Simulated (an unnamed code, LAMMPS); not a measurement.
# Amorphous Hg32S32 (64 atoms) in motion

Wanted: a short trajectory of amorphous Hg32S32 (64 atoms) with its pair distributions.

Calculated with the unnamed code; Kohn-Sham DFT, PBE, PAW (set soft_2, large core), plane waves.

Most raw output is cut from this account.

## (1) Starting point

The cell holds 64 atoms: 32 Hg and 32 S. Cell: a = 11.813 Å, b = 11.813 Å, c = 11.813 Å, α = 90.0°, β = 90.0°, γ = 90.0°. 64 atoms (32 Hg, 32 S) placed at random at 7.5 g/cm³, melted at 2500 K for 10 ps at fixed volume with the Stillinger-Weber II-VI potential (Zhou et al., Phys. Rev. B 88, 085309 (2013)). Quenched from 2500 K to 500 K at 20 K/ps and fixed volume, held 5 ps.

Limits known from the start: The quench rate of 20 K/ps is orders of magnitude faster than experiment, which tends to freeze in extra defects. The starting topology of bonds comes from the classical model. The Brillouin zone is sampled at Γ only, in a cell whose shortest periodic width is 12 Å. No spin–orbit coupling is included, so levels derived from the heavy atoms are approximate.

## (2) The classical run that made the cell

A classical potential supplies the starting structure, since it reaches far longer times than DFT.

This step: classical MD, Stillinger-Weber II-VI potential (Zhou et al., Phys. Rev. B 88, 085309 (2013)) (LAMMPS 22 Jul 2025 - Update 4).

File in.lmp:

```
# melt-quench of Hg32S32
units metal
atom_style atomic
boundary p p p
region box block 0 11.8127 0 11.8127 0 11.8127
create_box 2 box
mass 1 200.5920   # Hg
mass 2 32.0600   # S
create_atoms 1 random 32 47797 NULL overlap 2.13 maxtry 2000
create_atoms 2 random 32 47804 NULL overlap 2.13 maxtry 2000
pair_style sw
pair_coeff * * CdTeZnSeHgS0.sw Hg S
neigh_modify delay 0 every 1 check yes
thermo_style custom step time temp pe press density
thermo_modify norm yes
timestep 0.001
thermo 100
min_style cg
minimize 1e-4 1e-4 200 2000
reset_timestep 0
velocity all create 2500 47798 mom yes dist gaussian
fix lim all nve/limit 0.05
fix lan all langevin 2500 2500 0.1 47799 zero yes
thermo 500
run 1000 post no
unfix lim
unfix lan
thermo 1666
fix md all nvt temp 2500 2500 0.1
run 10000 post no
unfix md
thermo 10000
fix md all nvt temp 2500 500 0.1
run 100000 post no
unfix md
thermo 2500
fix md all nvt temp 500 500 0.1
run 5000 post no
unfix md
write_dump all custom glass.dump id type xs ys zs modify sort id
```

Started as:

```sh
> lmp -in in.lmp -log none -nocite
```

## (3) Single point at the start

A single point comes first, to see the forces before anything moves.

File input.yaml:

```yaml
crystal:
  lattice:
    - [11.8127, 0.0, 0.0]
    - [0.0, 11.8127, 0.0]
    - [0.0, 0.0, 11.8127]
  atoms:
    - { symbol: Hg, position: [0.86208, 0.0767, 0.33208] }
    - { symbol: Hg, position: [0.9673, 0.05819, 0.65629] }
    - { symbol: Hg, position: [0.42733, 0.10935, 0.84064] }
    - { symbol: Hg, position: [0.72626, 0.42413, 0.3085] }
    - { symbol: Hg, position: [0.88997, 0.33629, 0.54827] }
    - { symbol: Hg, position: [0.06661, 0.806, 0.77374] }
    - { symbol: Hg, position: [0.94445, 0.33081, 0.08769] }
    - { symbol: Hg, position: [0.55773, 0.49617, 0.01567] }
[... 52 atom lines left out ...]
    - { symbol: S, position: [0.16956, 0.36525, 0.35874] }
    - { symbol: S, position: [0.29715, 0.15544, 0.28905] }
    - { symbol: S, position: [0.34676, 0.57091, 0.63491] }
    - { symbol: S, position: [0.86909, 0.52156, 0.4352] }
kpoints:
  mp_grid: { grid: [1, 1, 1] }
hamiltonian:
  xc: pbe
  pseudopotentials: { kind: paw, core: large }
scf:
  occupations: { method: gaussian, width: 0.025 }
output:
  forces: true
  stress: true
```

Started as:

```sh
> dft run input.yaml --threads 4 --pin off --max-ram 8192MiB --backend cpu --events-out ev --progress --plain --runs-dir out
```

Elapsed: 17 s, on 4 threads of Arm Neoverse V2, shared host; peak memory 1.8 GiB; 67 s of CPU time.

The program notes that potentials were chosen by core size.

The run gave:

```
free energy            : -381134.6930 eV
free energy per atom   : -5955.2296 eV/atom
SCF cycles             : 20
pressure               : 0.07834 GPa
r.m.s. force component : 0.4308 eV/Å
longest force          : 1.354 eV/Å
Fermi energy           : 6.768 eV
```

The r.m.s. force component of 0.43 eV/Å and the pressure of 0.078 GPa set the starting point.

Length of the force by element:

| element | coordination | atoms | mean length of the force (eV/Å) | spread | least | most |
| --- | --- | --- | --- | --- | --- | --- |
| Hg | all | 32 | 0.584 | 0.223 | 0.211 | 0.993 |
| S | all | 32 | 0.816 | 0.24 | 0.409 | 1.35 |

## (4) Dynamics started at 400 K

Without a thermostat the total energy must stay constant, which tests forces and time step. The time step is 2.0 fs.

input.yaml, as its differences from that of step 3:

```diff
@@ -17 +17,8 @@
   stress: true
+md:
+  timestep: 2.0
+  n_steps: 126
+  ensemble: nve
+  temperature: 400
+  initial_velocities: maxwell_boltzmann
+  seed: 654
```

Run time: 18 min. Hardware: 4 threads; peak memory 2 GiB; 69 min of CPU time.

The program notes that the SCF threshold is loose for the stress and it switched symmetry off.

Rows from the run:

| time (fs) | T (K) | potential (meV/atom) | conserved (meV/atom) |
| --- | --- | --- | --- |
| 0.0 | 400 | 0.0 | 0.00 |
| 16.0 | 454 | -6.9 | 0.00 |
| 34.0 | 645 | -31.2 | -0.02 |
| 50.0 | 816 | -52.9 | -0.03 |
| 68.0 | 951 | -70.3 | -0.17 |
| 84.0 | 891 | -62.7 | -0.16 |
| 100.0 | 911 | -65.1 | -0.07 |
| 118.0 | 809 | -52.1 | -0.07 |
| 134.0 | 761 | -45.9 | -0.02 |
| 152.0 | 855 | -57.9 | -0.03 |
| 168.0 | 993 | -75.5 | -0.06 |
| 184.0 | 958 | -71.0 | -0.02 |
| 202.0 | 927 | -67.1 | -0.05 |
| 218.0 | 904 | -64.2 | -0.04 |
| 236.0 | 941 | -68.8 | -0.03 |
| 252.0 | 984 | -74.4 | -0.05 |

Mean square displacement from the first frame to the last: Hg 0.30 Å², S 0.71 Å².

The mean square displacement by time lag:

| time lag (fs) | Hg (Å²) | S (Å²) |
| --- | --- | --- |
| 2.0 | 3.4e-5 | 3.0e-4 |
| 6.0 | 3.1e-4 | 0.00268 |
| 12.0 | 0.00124 | 0.0106 |
| 16.0 | 0.00219 | 0.0186 |
| 26.0 | 0.00574 | 0.0470 |
| 32.0 | 0.00864 | 0.0685 |
| 38.0 | 0.0121 | 0.0924 |
| 42.0 | 0.0146 | 0.109 |
| 48.0 | 0.0189 | 0.135 |
| 52.0 | 0.0220 | 0.152 |
| 58.0 | 0.0271 | 0.178 |
| 68.0 | 0.0364 | 0.218 |
| 74.0 | 0.0425 | 0.240 |
| 78.0 | 0.0468 | 0.254 |
| 84.0 | 0.0534 | 0.273 |
| 88.0 | 0.0580 | 0.285 |
| 94.0 | 0.0652 | 0.302 |
| 100.0 | 0.0726 | 0.318 |
| 110.0 | 0.0854 | 0.343 |
| 114.0 | 0.0906 | 0.353 |
| 120.0 | 0.0987 | 0.368 |
| 126.0 | 0.107 | 0.383 |

Over the second half of 252 fs the temperature averages 910 K, rising from about 800 to 947 K (means over the first and last quarter of that half). The conserved energy stays within 0.39 meV/atom, peak to peak. From first frame to last S has the largest mean square displacement, 0.71 Å² at the end; the farthest move is 2.55 Å. The mean temperature of 910 K lies well off the 400 K of the input: without a thermostat, the energy that the start releases heats the cell. The count of bonds goes from 125 in the first frame to 113 in the last, by one set of cutoffs: 19 pairs passed out of them and 7 came within. The run spans 0.25 ps, too short for its means to be equilibrium values.

## (5) Local order late in the run

The g(r) is a mean over the second half; what follows it is taken at the last frame.

Bonds before and after, by the cutoffs listed below:

| pair | bonds before | bonds after | mean before (Å) | mean after (Å) | spread before (Å) | spread after (Å) |
| --- | --- | --- | --- | --- | --- | --- |
| Hg-S | 125 | 112 | 2.706 | 2.647 | 0.155 | 0.206 |

Density 7.50 g/cm³, 25.76 Å³ an atom.

Mean of 14 frames. Pair distribution functions g(r), in bins of 0.1 Å:

| r (Å) | total | Hg-Hg | Hg-S | S-S |
| --- | --- | --- | --- | --- |
| 1.85 | 0.01 | 0.00 | 0.00 | 0.05 |
| 1.95 | 0.02 | 0.00 | 0.00 | 0.09 |
| 2.05 | 0.03 | 0.00 | 0.00 | 0.13 |
| 2.15 | 0.04 | 0.00 | 0.04 | 0.08 |
| 2.25 | 0.21 | 0.00 | 0.29 | 0.25 |
| 2.35 | 1.14 | 0.00 | 2.16 | 0.26 |
| 2.45 | 2.39 | 0.12 | 4.62 | 0.21 |
| 2.55 | 2.34 | 0.03 | 4.64 | 0.06 |
| 2.65 | 1.70 | 0.05 | 3.35 | 0.05 |
| 2.75 | 1.22 | 0.02 | 2.39 | 0.07 |
| 2.85 | 0.87 | 0.05 | 1.62 | 0.20 |
| 2.95 | 0.52 | 0.21 | 0.86 | 0.15 |
| 3.05 | 0.44 | 0.18 | 0.72 | 0.15 |
| 3.15 | 0.69 | 0.44 | 0.76 | 0.81 |
| 3.25 | 0.76 | 0.97 | 0.69 | 0.69 |
| 3.35 | 0.81 | 1.37 | 0.56 | 0.76 |
| 3.45 | 0.91 | 1.41 | 0.64 | 0.95 |
| 3.55 | 0.98 | 1.84 | 0.64 | 0.80 |
| 3.65 | 1.00 | 2.04 | 0.52 | 0.95 |
| 3.75 | 1.17 | 1.39 | 0.80 | 1.70 |
| 3.85 | 1.13 | 1.73 | 0.82 | 1.16 |
| 3.95 | 1.25 | 1.99 | 0.64 | 1.72 |
| 4.05 | 1.16 | 1.55 | 0.78 | 1.53 |
| 4.15 | 1.29 | 1.58 | 0.72 | 2.15 |
| 4.25 | 1.27 | 1.37 | 0.68 | 2.36 |
| 4.35 | 1.26 | 1.41 | 0.81 | 2.00 |
| 4.45 | 1.31 | 1.39 | 0.92 | 2.03 |
| 4.55 | 1.11 | 1.24 | 0.81 | 1.57 |
| 4.65 | 1.20 | 1.36 | 0.99 | 1.47 |
| 4.75 | 0.99 | 0.99 | 0.82 | 1.31 |
| 4.85 | 0.91 | 0.87 | 0.82 | 1.12 |
| 4.95 | 0.86 | 0.61 | 0.99 | 0.87 |
| 5.05 | 0.85 | 0.69 | 0.95 | 0.82 |
| 5.15 | 1.00 | 0.66 | 1.25 | 0.85 |
| 5.25 | 0.82 | 0.76 | 0.99 | 0.53 |
| 5.35 | 0.80 | 0.88 | 0.88 | 0.58 |
| 5.45 | 0.78 | 0.69 | 0.96 | 0.50 |
| 5.55 | 0.81 | 0.65 | 1.05 | 0.49 |
| 5.65 | 0.80 | 0.72 | 0.97 | 0.56 |
| 5.75 | 0.96 | 0.77 | 1.26 | 0.54 |
| 5.85 | 0.85 | 0.52 | 1.19 | 0.51 |

Bonds by pair of elements; cutoffs follow the first minimum of g(r), held within bounds set by covalent radii, and pairs that aren't listed don't count as bonded:

| pair A-B | cutoff (Å) | bonds | mean length (Å) | spread (Å) | shortest (Å) | B about A | A about B |
| --- | --- | --- | --- | --- | --- | --- | --- |
| Hg-S | 3.15 | 112 | 2.65 | 0.206 | 2.27 | 3.5 | 3.5 |
| S-S | 2.37 | 1 | 2.04 | 0 | 2.04 | 0.062 | 0.062 |

How many atoms have how many bonded neighbours:

| element | mean | 2 | 3 | 4 | 5 |
| --- | --- | --- | --- | --- | --- |
| Hg | 3.5 | 3 | 12 | 15 | 2 |
| S | 3.56 | 1 | 13 | 17 | 1 |

Bond angles, per cent of each kind in bins of 5°:

| angle (°) | S-Hg-S | Hg-S-Hg |
| --- | --- | --- |
| 60–65 | 0.7 | 0.0 |
| 65–70 | 1.3 | 1.3 |
| 70–75 | 0.0 | 3.4 |
| 75–80 | 3.4 | 4.7 |
| 80–85 | 5.4 | 6.0 |
| 85–90 | 5.4 | 8.7 |
| 90–95 | 7.4 | 6.7 |
| 95–100 | 9.4 | 10.7 |
| 100–105 | 10.7 | 14.1 |
| 105–110 | 12.8 | 7.4 |
| 110–115 | 7.4 | 5.4 |
| 115–120 | 8.1 | 5.4 |
| 120–125 | 7.4 | 4.7 |
| 125–130 | 4.7 | 4.0 |
| 130–135 | 4.0 | 8.1 |
| 135–140 | 3.4 | 2.7 |
| 140–145 | 2.0 | 2.0 |
| 145–150 | 1.3 | 0.7 |
| 150–155 | 2.7 | 0.7 |
| 155–160 | 1.3 | 2.0 |
| 160–165 | 0.0 | 0.0 |
| 165–170 | 1.3 | 0.0 |
| 170–175 | 0.0 | 0.7 |
| 175–180 | 0.0 | 0.7 |

Bond angles (no mean is given where the spread exceeds 20°):

| angle | count | mean (°) | spread (°) |
| --- | --- | --- | --- |
| S-Hg-S | 149 | - | - |
| Hg-S-Hg | 149 | - | - |
| Hg-S-S | 3 | 95.7 | 6.9 |

Bond length by coordination (bonds to H left out):

| element | coordination | atoms | mean bond length (Å) |
| --- | --- | --- | --- |
| Hg | 2 | 3 | 2.56 |
| Hg | 3 | 12 | 2.59 |
| Hg | 4 | 15 | 2.68 |
| Hg | 5 | 2 | 2.70 |
| S | 2 | 1 | 2.30 |
| S | 3 | 13 | 2.63 |
| S | 4 | 17 | 2.64 |
| S | 5 | 1 | 2.73 |

Rings of the network by King's shortest-path rule, up to 12 atoms, one path for each pair of neighbours; H, halogens, alkali and alkaline-earth atoms are left out, and the last column divides by all other atoms, bonded or not:

| ring size (atoms) | rings | per network atom |
| --- | --- | --- |
| 4 | 6 | 0.094 |
| 5 | 1 | 0.016 |
| 6 | 41 | 0.641 |
| 7 | 2 | 0.031 |
| 8 | 38 | 0.594 |
| 9 | 1 | 0.016 |
| 10 | 16 | 0.25 |

With the cutoffs above, 47 % of Hg atoms have 4 and 53 % of S atoms have 4 bonded neighbours. Bonds at Hg atoms with 2 neighbours average 2.56 Å, against 2.68 Å at those with 4. Rings of 6 atoms are the most common (39 % of those counted); sizes run from 4 to 10.

## (6) Single point at the last frame

The last frame is solved once more, with the analyses that the dynamics left out.

File input.yaml:

```yaml
crystal:
  lattice:
    - [11.8127, 0.0, 0.0]
    - [0.0, 11.8127, 0.0]
    - [0.0, 0.0, 11.8127]
  atoms:
    - { symbol: Hg, position: [0.87306, 0.0635, 0.29609] }
    - { symbol: Hg, position: [0.96669, 0.0716, 0.64544] }
    - { symbol: Hg, position: [0.40803, 0.11007, 0.83125] }
    - { symbol: Hg, position: [0.73122, 0.43546, 0.33974] }
    - { symbol: Hg, position: [0.92988, 0.35717, 0.52868] }
    - { symbol: Hg, position: [0.06206, 0.82615, 0.76127] }
    - { symbol: Hg, position: [0.96095, 0.37547, 0.08262] }
    - { symbol: Hg, position: [0.58049, 0.57652, 0.0573] }
[... 52 atom lines left out ...]
    - { symbol: S, position: [0.16492, 0.34888, 0.35219] }
    - { symbol: S, position: [0.3141, 0.12192, 0.2786] }
    - { symbol: S, position: [0.33185, 0.57561, 0.63833] }
    - { symbol: S, position: [0.91665, 0.54677, 0.41847] }
kpoints:
  mp_grid: { grid: [1, 1, 1] }
hamiltonian:
  xc: pbe
  pseudopotentials: { kind: paw, core: large }
scf:
  occupations: { method: gaussian, width: 0.025 }
output:
  forces: true
  stress: true
  populations: intrinsic
  dos:
    method: { smearing: { sigma: 0.1 } }
    de: 0.1
    projected: { site_lists: { Hg: [Hg], S: [S] } }
  eigenvalues: true
  write_density: true
  write_potential: true
  volumetric_format: npy
```

It took 24 s on 4 threads; peak memory 1.9 GiB; 92 s of CPU time.

Read from the output:

```yaml
free_energy: -381139.4545 eV
free_energy_per_atom: -5955.3040 eV/atom
scf_cycles: 13
pressure: 2.14 GPa
r_m_s_force_component: 0.5701 eV/Å
longest_force: 2.24 eV/Å
fermi_energy: 6.768 eV
spacing_of_highest_filled_and_lowest_empty_level: 0.401 eV
```

Neighbours are counted within 3.15 Å (Hg-S), 2.37 Å (S-S), the cutoffs taken from the dynamics.

Length of the force by element and coordination:

| element | coordination | atoms | mean length of the force (eV/Å) | spread | least | most |
| --- | --- | --- | --- | --- | --- | --- |
| Hg | all | 32 | 0.769 | 0.452 | 0.151 | 2.24 |
| Hg | 2 | 3 | 0.791 | 0.227 | 0.538 | 1.09 |
| Hg | 3 | 12 | 0.917 | 0.614 | 0.151 | 2.24 |
| Hg | 4 | 15 | 0.623 | 0.284 | 0.173 | 1.24 |
| Hg | 5 | 2 | 0.945 | 0.0785 | 0.866 | 1.02 |
| S | all | 32 | 1.000 | 0.393 | 0.258 | 2.08 |
| S | 2 | 1 | 0.883 | 0 | 0.883 | 0.883 |
| S | 3 | 13 | 0.996 | 0.397 | 0.365 | 1.74 |
| S | 4 | 17 | 1.05 | 0.367 | 0.341 | 2.08 |
| S | 5 | 1 | 0.258 | 0 | 0.258 | 0.258 |

Intrinsic-atomic-orbital charges by element and coordination:

| element | coordination | atoms | mean charge (e) | spread | least | most |
| --- | --- | --- | --- | --- | --- | --- |
| Hg | all | 32 | 0.938 | 0.140 | 0.339 | 1.08 |
| Hg | 2 | 3 | 0.813 | 0.171 | 0.574 | 0.965 |
| Hg | 3 | 12 | 0.910 | 0.181 | 0.339 | 1.06 |
| Hg | 4 | 15 | 0.974 | 0.0627 | 0.863 | 1.08 |
| Hg | 5 | 2 | 1.01 | 0.0343 | 0.981 | 1.05 |
| S | all | 32 | -0.938 | 0.151 | -1.17 | -0.450 |
| S | 2 | 1 | -0.548 | 0 | -0.548 | -0.548 |
| S | 3 | 13 | -0.903 | 0.167 | -1.03 | -0.450 |
| S | 4 | 17 | -0.984 | 0.0977 | -1.17 | -0.666 |
| S | 5 | 1 | -0.987 | 0 | -0.987 | -0.987 |

(Part 1 of 2 ends here.)

[Logs are printed without paths, hosts, clocks, repeated set-up lines and the standing remarks that a program may print on its own settings, such as how far it seeks lower states.]

[Hosts, paths, dates, database ids (printed as entryN), source tags and the programs' standing remarks are cut or masked in the printed files.]
